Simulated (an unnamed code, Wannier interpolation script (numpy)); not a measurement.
## Sb: Hall response under strain

How sensitive is the Hall response of Sb to the lattice?

Main program and level: unnamed code; PBE, plane waves, spinors with spin–orbit coupling; Wannier interpolation.

### Step 1. The structure

Symmetry: R-3m, No. 166, trigonal system. The conventional cell has a = 4.308 Å, b = 4.308 Å, c = 11.274 Å, α = 90.00°, β = 90.00°, γ = 120.00°. Nearest to Sb lie 3 Sb at 2.91 Å.

As a file:

```cif
data_structure
_symmetry_space_group_name_H-M 'R-3m:H'
_symmetry_Int_Tables_number 166
_cell_length_a 4.3084
_cell_length_b 4.3084
_cell_length_c 11.2740
_cell_angle_alpha 90.000
_cell_angle_beta 90.000
_cell_angle_gamma 120.000
_cell_volume 181.23
loop_
_atom_site_label
_atom_site_type_symbol
_atom_site_symmetry_multiplicity
_atom_site_Wyckoff_symbol
_atom_site_fract_x
_atom_site_fract_y
_atom_site_fract_z
_atom_site_occupancy
Sb1 Sb 6 c 0.33333 0.66667 0.90016 1
```

The cell is taken from the Crystallography Open Database. 

### Step 2. Self-consistent run, the unnamed code

A spin Hall current needs spin–orbit coupling here, so the states are spinors from the start. The run fixes the density and the energy scale for the windows of the Wannier step. A path through the zone is solved too, as a test for the model.

input.yaml

```yaml
crystal:
  lattice:
    - [2.1542, 1.2437279499, 3.758]
    - [-2.1542, 1.2437279499, 3.758]
    - [0.0, -2.4874558998, 3.758]
  atoms:
    - { symbol: Sb, position: [0.23349, 0.23349, 0.23349] }
    - { symbol: Sb, position: [0.76651, 0.76651, 0.76651] }
kpoints:
  mp_grid: { grid: [6, 6, 6] }
  band_path:
    path:
      - [0.0, 0.0, 0.0]
      - [0.5, 0.5, 0.5]
      - [0.7603126357, 0.2396873643, 0.5]
      - [0.5, -0.2396873643, 0.2396873643]
      - [0.5, 0.0, 0.0]
      - [0.0, 0.0, 0.0]
    npoints: 15
scf:
  occupations: { method: fermi_dirac, width: 0.05 }
  n_extra_bands: 8
  max_iter: 120
hamiltonian:
  xc: pbe
magnetization:
  noncollinear: true
  spin_orbit: true
output:
  write_bands: true
  eigenvalues: true
checkpoint:
  write: ck
```

Command:

```
> dft run input.yaml --threads 4 --pin off --max-ram 9216MiB --backend cpu --events-out ev --progress --plain --runs-dir out
```

Numbers of over 12 decimals in the logs are rounded to 6 here.

The log of the run:

```text
scf.n_extra_bands = 8 over 30 filled bands (N_el = 30.0): the run solves 38 bands
Engine: dft, x86_64-unknown-linux-gnu
Pseudopotentials: kind: paw_fr
Pseudopotential: Sb, paw_fr, valence charge 15, recommended cutoff 420 eV (normal), Sb.paw#standard-fr
Functional definition: PBE
  parameter kappa = 0.804
  parameter beta = 0.066725
  exchange = pbe_x(kappa = kappa, mu = beta*pi^2/3)
[...]
k-point 0: bands = [... 26 lower, 8.3690, 8.3690, 8.5456, 8.5456, 11.9421, 11.9421, 12.7134, 12.7134, ... 4 higher]
  k-point 1: bands = [... 26 lower, 8.3650, 8.3650, 8.8119, 8.8119, 11.5541, 11.5541, 12.1879, 12.1879, ... 4 higher]
  k-point 2: bands = [... 26 lower, 8.2652, 8.2652, 9.2902, 9.2902, 10.5613, 10.5613, 10.9862, 10.9862, ... 4 higher]
  k-point 31: bands = [... 26 lower, 9.0131, 9.0131, 9.5289, 9.5289, 10.1002, 10.1002, 10.4156, 10.4156, ... 4 higher]
[key lines of the parts left out:]
SCF converged after 8 iterations
Magnetization: |M| = 0.0000 μB,  M = (+0.0000, +0.0000, +0.0000) μB
Free energy (F): -12973.798040 eV
Fermi energy:    10.120725 eV
```

Run time: 6.9 s. Hardware: 4 threads of Intel Xeon Platinum 8488C (Sapphire Rapids), shared host; peak memory 0.61 GiB; 22 s of CPU time.

Read from the output:

* Fermi energy: 10.12 eV

The run, held to time reversal, converged; its Fermi energy lies at 10.12 eV on this program's zero.

### Step 3. The Wannier set

Hall sums need up to millions of k-points, far too many to solve directly. Wannier functions carry the Hamiltonian from a coarse mesh to any point. States in the frozen window are kept exactly on the mesh, and the wide outer window gives the s and p orbitals states to project on.

Trial orbitals: Sb 5s and Sb 5p (16 spinor functions). The windows are counted from the Fermi energy of the run before: outer to 10.6 eV above it, frozen to 0.1 eV.

input.yaml, the sections that differ from step 2:

```yaml
kpoints:
  mp_grid: { grid: [6, 6, 6] }
checkpoint:
  read: ck
output:
  wannier:
    kmesh: [4, 4, 4]
    projections: [{ species: Sb, l: s, shell: 5 }, { species: Sb, l: p, shell: 5 }]
    seedname: w
    disentanglement: { window: [-2.77, 20.75], frozen_window: [-2.77, 10.26] }
# crystal, scf, hamiltonian, magnetization: as in step 2
```

The log of the run:

```text
[...]
Crystal: 2 atoms, lattice volume = 60.411 Å³
Basis set: ecut = 420 eV, 1195 PW (Γ)
Bands: 38, of which v1, the nominal top of the filled ones, is band 30 counted from 1 (29 counted from 0)
Symmetry: 12 space group operations + 12 with time reversal
[...]
k-points: 32 of 216
Projection manifold: j_resolved (fully-relativistic pseudo-atomic orbitals)
[...]
k-point 0: bands = [... 26 lower, 8.3690, 8.3690, 8.5456, 8.5456, 11.9420, 11.9420, 12.7134, 12.7134, ... 4 higher]
  k-point 1: bands = [... 26 lower, 8.3650, 8.3650, 8.8118, 8.8118, 11.5541, 11.5541, 12.1879, 12.1879, ... 4 higher]
  k-point 2: bands = [... 26 lower, 8.2652, 8.2652, 9.2902, 9.2902, 10.5613, 10.5613, 10.9862, 10.9862, ... 4 higher]
  k-point 31: bands = [... 26 lower, 9.0131, 9.0131, 9.5289, 9.5289, 10.1002, 10.1002, 10.4156, 10.4156, ... 4 higher]
[key lines of the parts left out:]
SCF converged after 3 iterations
Magnetization: |M| = 0.0000 μB,  M = (+0.0000, +0.0000, +0.0000) μB
Free energy (F): -12973.798040 eV
Fermi energy:    10.120716 eV
```

Run time: 11 s. Hardware: 4 threads; peak memory 0.61 GiB; 39 s of CPU time.

The run warns that some states missed the solver's threshold; the test on the path below shows whether that reached the model.

The run wrote the overlaps, projections and energies for the next step.

### Step 4. Interpolation on dense meshes

Now the model is summed over the zone. Several meshes show the convergence; the finer ones use the symmetry of the state to skip equivalent points.

A script picks the subspace from the projections, lowers the spread by a short descent, and takes spin and orbital operators from the orthonormalised projections. Pairs of states closer than 0.02 eV are damped in the spin and orbital sums (the key broadening serves the optics alone). Meshes are rounded to multiples of the Wannier mesh, and the results are averaged over the point group, which imposes its zeros and equalities. The tops of the windows are set anew from the energies on the Wannier mesh. 

berry.in

```
seed = w
model = projections
fermi_energy = 10.12072
temperature = 300
threads = 4
electrons = 10
meshes = 28 28 28  60 60 60  88 88 88
reduce_mesh = true
outer_window = -2.77 17.81
frozen_window = -2.77 10.51
subspace_iterations = 15
spread_steps = 150
start = atomic
broadening = 0.1
bands_file = bands.tsv
path = 0 0 0  0.5 0.5 0.5  0.76031264 0.23968736 0.5  0.5 -0.23968736 0.23968736  0.5 0 -0  0 0 0
check_window = 0.39
```

Command:

```
> python berry.py berry.in
```

The log of the run:

```text
Wannier interpolation of Berry-phase quantities

 bands 50, functions 16, k-points 64 (4 4 4), neighbours 8
 states in the outer window: 18 to 28; frozen: 10 to 14
 subspace: Omega_I = 25.8415 A^2 after 15 iterations; least singular value of the projections 4.71e-01; spread descent 60 steps; share on the trial orbitals 0.9981
 total spread 32.2704 A^2
   n      centre (A)                     spread (A^2)
   1    0.0000   -0.5359    3.0402     1.8103
   2    0.0000   -0.5359    3.0402     1.8103
   3    0.0000    0.5359    8.2338     1.8103
   4    0.0000    0.5359    8.2338     1.8103
   5    0.0000   -0.0597    1.9474     1.8284
   6    0.0000   -0.0597    1.9474     1.8284
[...]
sums are averaged over 24 operations of the point group (12 with time reversal)
 Fermi level of the model for 10 electrons at 300 K: 10.0729 eV (-48 meV from the typed one)

 bands on the path within 0.39 eV of the Fermi level: miss against the run's own, r.m.s. 21.8 meV, largest 55 meV (174 levels)
 model ready after 4 s

 anomalous Hall conductivity at the Fermi level (S/cm)
   mesh            T = 0: yz          zx          xy    |  T: yz          zx          xy       seconds   points summed
   28   28   28          0.0         0.0         0.0  |         0.0         0.0         0.0       4.0     21952
   60   60   60          0.0         0.0         0.0  |         0.0         0.0         0.0       3.6     22016
   88   88   88          0.0         0.0         0.0  |         0.0         0.0         0.0       9.8     65536
 mesh 28 28 28: spin Hall z:xy x:yz y:zx     886.0     516.9     519.4; orbital    -575.3    -749.8     -15.3; Nernst   0.000   0.000   0.000
 mesh 60 60 60: spin Hall z:xy x:yz y:zx     905.7     528.9     531.8; orbital    -577.6    -725.6     -17.4; Nernst   0.000   0.000   0.000
 mesh 88 88 88: spin Hall z:xy x:yz y:zx     907.3     536.6     540.0; orbital    -578.5    -719.8     -19.1; Nernst   0.000   0.000   0.000
 largest part removed by the averaging on the shifted mesh 28 28 28 (noise of model and mesh): ahc 0, shc 15, ohc 26

 at the Fermi level, T = 300 K: states below 10.000, density of states 0.131 /eV a cell
[...]
plasma energies xx yy zz (eV):    1.392    1.392    1.733
[...]
spin Hall conductivity ((hbar/e) S/cm); rows current, columns field
   x       -13.7        0.0        0.0
             0.0       13.7      536.6
             0.0     -540.0        0.0
   y         0.0       13.7     -536.6
            13.7        0.0        0.0
           540.0        0.0        0.0
   z         0.0      907.3        0.0
          -907.3        0.0        0.0
             0.0        0.0        0.0
 orbital (atom-centred) Hall conductivity ((hbar/e) S/cm); rows current, columns field
   x       275.0        0.0        0.0
             0.0     -275.0     -719.8
             0.0       19.1        0.0
   y         0.0     -275.0      719.8
          -275.0        0.0        0.0
           -19.1        0.0        0.0
   z         0.0     -578.5        0.0
           578.5        0.0        0.0
             0.0        0.0        0.0
[...]
done after 22 s
```

Wall time 22 s (4 threads); peak memory 0.15 GiB.

Counting electrons on the dense mesh moves the Fermi energy by -48 meV from the typed one; the mesh and smearing of the self-consistent run and the miss of the model all enter. All sums of the script use the moved value.

The model follows the run's bands within 0.39 eV of the Fermi energy to 22 meV r.m.s. and 55 meV at worst, inside the 50 and 400 meV that were set as limits.

On the meshes from coarse to fine the spin Hall component z:xy at 300 K reads 886, 906 and 907 (hbar/e) S/cm. The last step changes it by under 1 %, so at the Fermi energy the sum has settled for this model.

T = 300 K, mesh [88, 88, 88]; the frozen window ends at +0.4 eV, and values beyond are untested. The spin Hall conductivity by shift of the Fermi energy, zero at the neutral filling; values in (hbar/e) S/cm:

```tsv
shift of the Fermi energy (eV)	z:xy	x:yz	y:zx
-1.50	354	-101	-106
-1.40	268	-61.5	-48.7
-1.35	236	-38.4	-19.1
-1.25	178	13.4	40.5
-1.20	153	46.3	72.6
-1.10	150	101	110
-1.00	154	122	134
-0.95	154	130	144
-0.85	156	140	157
-0.75	162	151	167
-0.70	168	158	173
-0.60	185	173	188
-0.55	200	183	196
-0.45	250	206	216
-0.35	342	230	234
-0.30	423	238	239
-0.20	626	279	276
-0.10	779	392	392
-0.05	847	467	469
0.00	907	537	540
0.05	948	590	590
0.10	942	627	618
0.20	720	613	559
0.30	437	531	459
0.35	307	480	409
0.45	133	407	345
0.55	144	444	380
0.60	174	452	397
0.70	186	408	381
0.75	172	369	354
0.85	135	288	288
0.95	103	225	233
1.00	87.9	200	210
1.10	61.1	158	169
1.20	38.1	124	135
1.25	27.2	111	121
1.35	8.2	88.5	94.2
1.40	-0.6	79.2	82.6
1.50	-17.6	63	60.8
```

### Step 5. Self-consistent run, the unnamed code

The cell is changed (axial strain +0.040, counted from the unstrained cell), and the chain is run anew.

The cell differs from the one that the last finished run ended in (a 4.507 → 4.607 Å, b 4.507 → 4.607 Å, c 4.507 → 4.607 Å, α 57.1 → 54.6°, β 57.1 → 54.6°, γ 57.1 → 54.6°).

input.yaml, the sections that differ from step 3:

```yaml
crystal:
  lattice:
    - [2.11236689, 1.21957559, 3.90832]
    - [-2.11236689, 1.21957559, 3.90832]
    - [0.0, -2.43915119, 3.90832]
  atoms:
    - { symbol: Sb, position: [0.23349, 0.23349, 0.23349] }
    - { symbol: Sb, position: [0.76651, 0.76651, 0.76651] }
kpoints:
  mp_grid: { grid: [6, 6, 6] }
  band_path:
    path:
      - [0.0, 0.0, 0.0]
      - [0.5, 0.5, 0.5]
      - [0.768418199, 0.231581801, 0.5]
      - [0.5, -0.2315818007, 0.231581801]
      - [0.4999999997, -1.0e-10, -3.0e-10]
      - [0.0, 0.0, 0.0]
    npoints: 15
output:
  write_bands: true
  eigenvalues: true
checkpoint:
  write: ck
# scf, hamiltonian, magnetization: as in step 3
```

Command:

```
> dft run input.yaml --threads 4 --pin off --max-ram 9216MiB --backend cpu --events-out ev --progress --plain --runs-dir out
```

The log of the run:

```text
[...]
Crystal: 2 atoms, lattice volume = 60.411 Å³
Basis set: ecut = 420 eV, 1177 PW (Γ)
Bands: 38, of which v1, the nominal top of the filled ones, is band 30 counted from 1 (29 counted from 0)
Symmetry: 12 space group operations + 12 with time reversal
[...]
k-points: 32 of 216
Projection manifold: j_resolved (fully-relativistic pseudo-atomic orbitals)
[...]
k-point 0: bands = [... 26 lower, 8.4111, 8.4111, 8.7973, 8.7973, 11.9684, 11.9684, 12.6847, 12.6847, ... 4 higher]
  k-point 1: bands = [... 26 lower, 8.3974, 8.3974, 8.7421, 8.7421, 11.5933, 11.5933, 12.2123, 12.2123, ... 4 higher]
  k-point 2: bands = [... 26 lower, 8.2341, 8.2341, 9.1902, 9.1902, 10.4901, 10.4901, 10.9257, 10.9257, ... 4 higher]
  k-point 31: bands = [... 26 lower, 9.2575, 9.2575, 9.9110, 9.9110, 10.4244, 10.4244, 10.7219, 10.7219, ... 4 higher]
[key lines of the parts left out:]
SCF converged after 7 iterations
Magnetization: |M| = 0.0000 μB,  M = (+0.0000, +0.0000, +0.0000) μB
Free energy (F): -12973.777738 eV
Fermi energy:    10.112257 eV
```

It took 5.4 s on 4 threads; peak memory 0.6 GiB; 20 s of CPU time.

This step gave:

* Fermi energy: 10.11 eV

The run, held to time reversal, converged; its Fermi energy lies at 10.11 eV on this program's zero.

### Step 6. Overlaps and projections

The Wannier step is made anew for this run.

Trial orbitals: Sb 5s and Sb 5p (16 spinor functions). The windows are counted from the Fermi energy of the run before: outer to 10.6 eV above it, frozen to 0.3 eV.

input.yaml, the sections that differ from step 5:

```yaml
kpoints:
  mp_grid: { grid: [6, 6, 6] }
checkpoint:
  read: ck
output:
  wannier:
    kmesh: [4, 4, 4]
    projections: [{ species: Sb, l: s, shell: 5 }, { species: Sb, l: p, shell: 5 }]
    seedname: w
    disentanglement: { window: [-2.79, 20.71], frozen_window: [-2.79, 10.38] }
# crystal, scf, hamiltonian, magnetization: as in step 5
```

The log of the run:

```text
[...]
Crystal: 2 atoms, lattice volume = 60.411 Å³
Basis set: ecut = 420 eV, 1177 PW (Γ)
Bands: 38, of which v1, the nominal top of the filled ones, is band 30 counted from 1 (29 counted from 0)
Symmetry: 12 space group operations + 12 with time reversal
[...]
k-points: 32 of 216
Projection manifold: j_resolved (fully-relativistic pseudo-atomic orbitals)
[...]
k-point 0: bands = [... 26 lower, 8.4111, 8.4111, 8.7972, 8.7972, 11.9684, 11.9684, 12.6847, 12.6847, ... 4 higher]
  k-point 1: bands = [... 26 lower, 8.3974, 8.3974, 8.7421, 8.7421, 11.5933, 11.5933, 12.2123, 12.2123, ... 4 higher]
  k-point 2: bands = [... 26 lower, 8.2341, 8.2341, 9.1902, 9.1902, 10.4901, 10.4901, 10.9257, 10.9257, ... 4 higher]
  k-point 31: bands = [... 26 lower, 9.2575, 9.2575, 9.9110, 9.9110, 10.4244, 10.4244, 10.7219, 10.7219, ... 4 higher]
[key lines of the parts left out:]
SCF converged after 3 iterations
Magnetization: |M| = 0.0000 μB,  M = (+0.0000, +0.0000, +0.0000) μB
Free energy (F): -12973.777738 eV
Fermi energy:    10.112255 eV
```

The job ended after 9.2 s (4 threads; peak memory 0.61 GiB).

The run warns that some states missed the solver's threshold; the test on the path below shows whether that reached the model.

The run wrote the overlaps, projections and energies for the next step.

### Step 7. Interpolation on dense meshes

The script again builds its own model from the overlaps and sums it.

berry.in

```
seed = w
model = projections
fermi_energy = 10.11226
temperature = 300
threads = 4
electrons = 10
meshes = 28 28 28  60 60 60  88 88 88
reduce_mesh = true
outer_window = -2.79 17.87
frozen_window = -2.79 10.63
subspace_iterations = 15
spread_steps = 150
start = atomic
broadening = 0.1
bands_file = bands.tsv
path = 0 0 0  0.5 0.5 0.5  0.7684182 0.2315818 0.5  0.5 -0.2315818 0.2315818  0.5 -1e-10 -3e-10  0 0 0
check_window = 0.52
```

Command:

```
> python berry.py berry.in
```

The log of the run:

```text
Wannier interpolation of Berry-phase quantities

 bands 50, functions 16, k-points 64 (4 4 4), neighbours 8
 states in the outer window: 18 to 28; frozen: 10 to 14
 subspace: Omega_I = 25.8110 A^2 after 15 iterations; least singular value of the projections 4.72e-01; spread descent 51 steps; share on the trial orbitals 0.9977
 total spread 32.2766 A^2
   n      centre (A)                     spread (A^2)
   1    0.0000   -0.5425    3.1447     1.8117
   2    0.0000   -0.5425    3.1447     1.8117
   3    0.0000    0.5425    8.5803     1.8117
   4    0.0000    0.5425    8.5803     1.8117
   5    0.0000   -0.0546    2.0514     1.8252
   6    0.0000   -0.0546    2.0514     1.8252
[...]
sums are averaged over 24 operations of the point group (12 with time reversal)
 Fermi level of the model for 10 electrons at 300 K: 10.0963 eV (-16 meV from the typed one)

 bands on the path within 0.52 eV of the Fermi level: miss against the run's own, r.m.s. 33.2 meV, largest 87 meV (216 levels)
 model ready after 4 s

 anomalous Hall conductivity at the Fermi level (S/cm)
   mesh            T = 0: yz          zx          xy    |  T: yz          zx          xy       seconds   points summed
   28   28   28          0.0         0.0         0.0  |         0.0         0.0         0.0       3.6     21952
   60   60   60          0.0         0.0         0.0  |         0.0         0.0         0.0       3.7     22016
   88   88   88          0.0         0.0         0.0  |         0.0         0.0         0.0      10.7     65536
 mesh 28 28 28: spin Hall z:xy x:yz y:zx     509.9     268.0     253.3; orbital    -225.4    -677.7      89.4; Nernst   0.000   0.000   0.000
 mesh 60 60 60: spin Hall z:xy x:yz y:zx     495.7     248.3     232.9; orbital    -210.1    -705.2      80.7; Nernst   0.000   0.000   0.000
 mesh 88 88 88: spin Hall z:xy x:yz y:zx     497.9     253.6     236.9; orbital    -209.8    -698.7      79.6; Nernst   0.000   0.000   0.000
 largest part removed by the averaging on the shifted mesh 28 28 28 (noise of model and mesh): ahc 0, shc 22, ohc 36

 at the Fermi level, T = 300 K: states below 10.000, density of states 0.532 /eV a cell
[...]
plasma energies xx yy zz (eV):    2.957    2.957    2.988
[...]
spin Hall conductivity ((hbar/e) S/cm); rows current, columns field
   x        -7.6        0.0        0.0
             0.0        7.6      253.6
             0.0     -236.9        0.0
   y         0.0        7.6     -253.6
             7.6        0.0        0.0
           236.9        0.0        0.0
   z         0.0      497.9        0.0
          -497.9        0.0        0.0
             0.0        0.0        0.0
 orbital (atom-centred) Hall conductivity ((hbar/e) S/cm); rows current, columns field
   x       196.4        0.0        0.0
             0.0     -196.4     -698.7
             0.0      -79.6        0.0
   y         0.0     -196.4      698.7
          -196.4        0.0        0.0
            79.6        0.0        0.0
   z         0.0     -209.8        0.0
           209.8        0.0        0.0
             0.0        0.0        0.0
[...]
done after 22 s
```

Run time: 23 s. Hardware: 4 threads; peak memory 0.15 GiB.

The model follows the run's bands within 0.52 eV of the Fermi energy to 33 meV r.m.s. and 87 meV at worst, inside the 50 and 400 meV that were set as limits.

On the meshes from coarse to fine the spin Hall component z:xy at 300 K reads 510, 496 and 498 (hbar/e) S/cm. The last step changes it by under 1 %, so at the Fermi energy the sum has settled for this model.

(Continued in part 2 of 2.)

[Logs and program files are shortened in this print: banners, set-up blocks, solver, clock and traceback lines can be left out without a mark of their own.]

[Logs are printed without paths, hosts, clocks, repeated set-up lines and the standing remarks that a program may print on its own settings, such as how far it seeks lower states.]

[Hosts, paths, dates, database ids (printed as entryN), source tags and the programs' standing remarks are cut or masked in the printed files.]

[Where a cell is said to come from a database of computed structures, the database is the Materials Project.]

[Lattice constants of own cells that a recipe calls measured were typed without a cited source.]
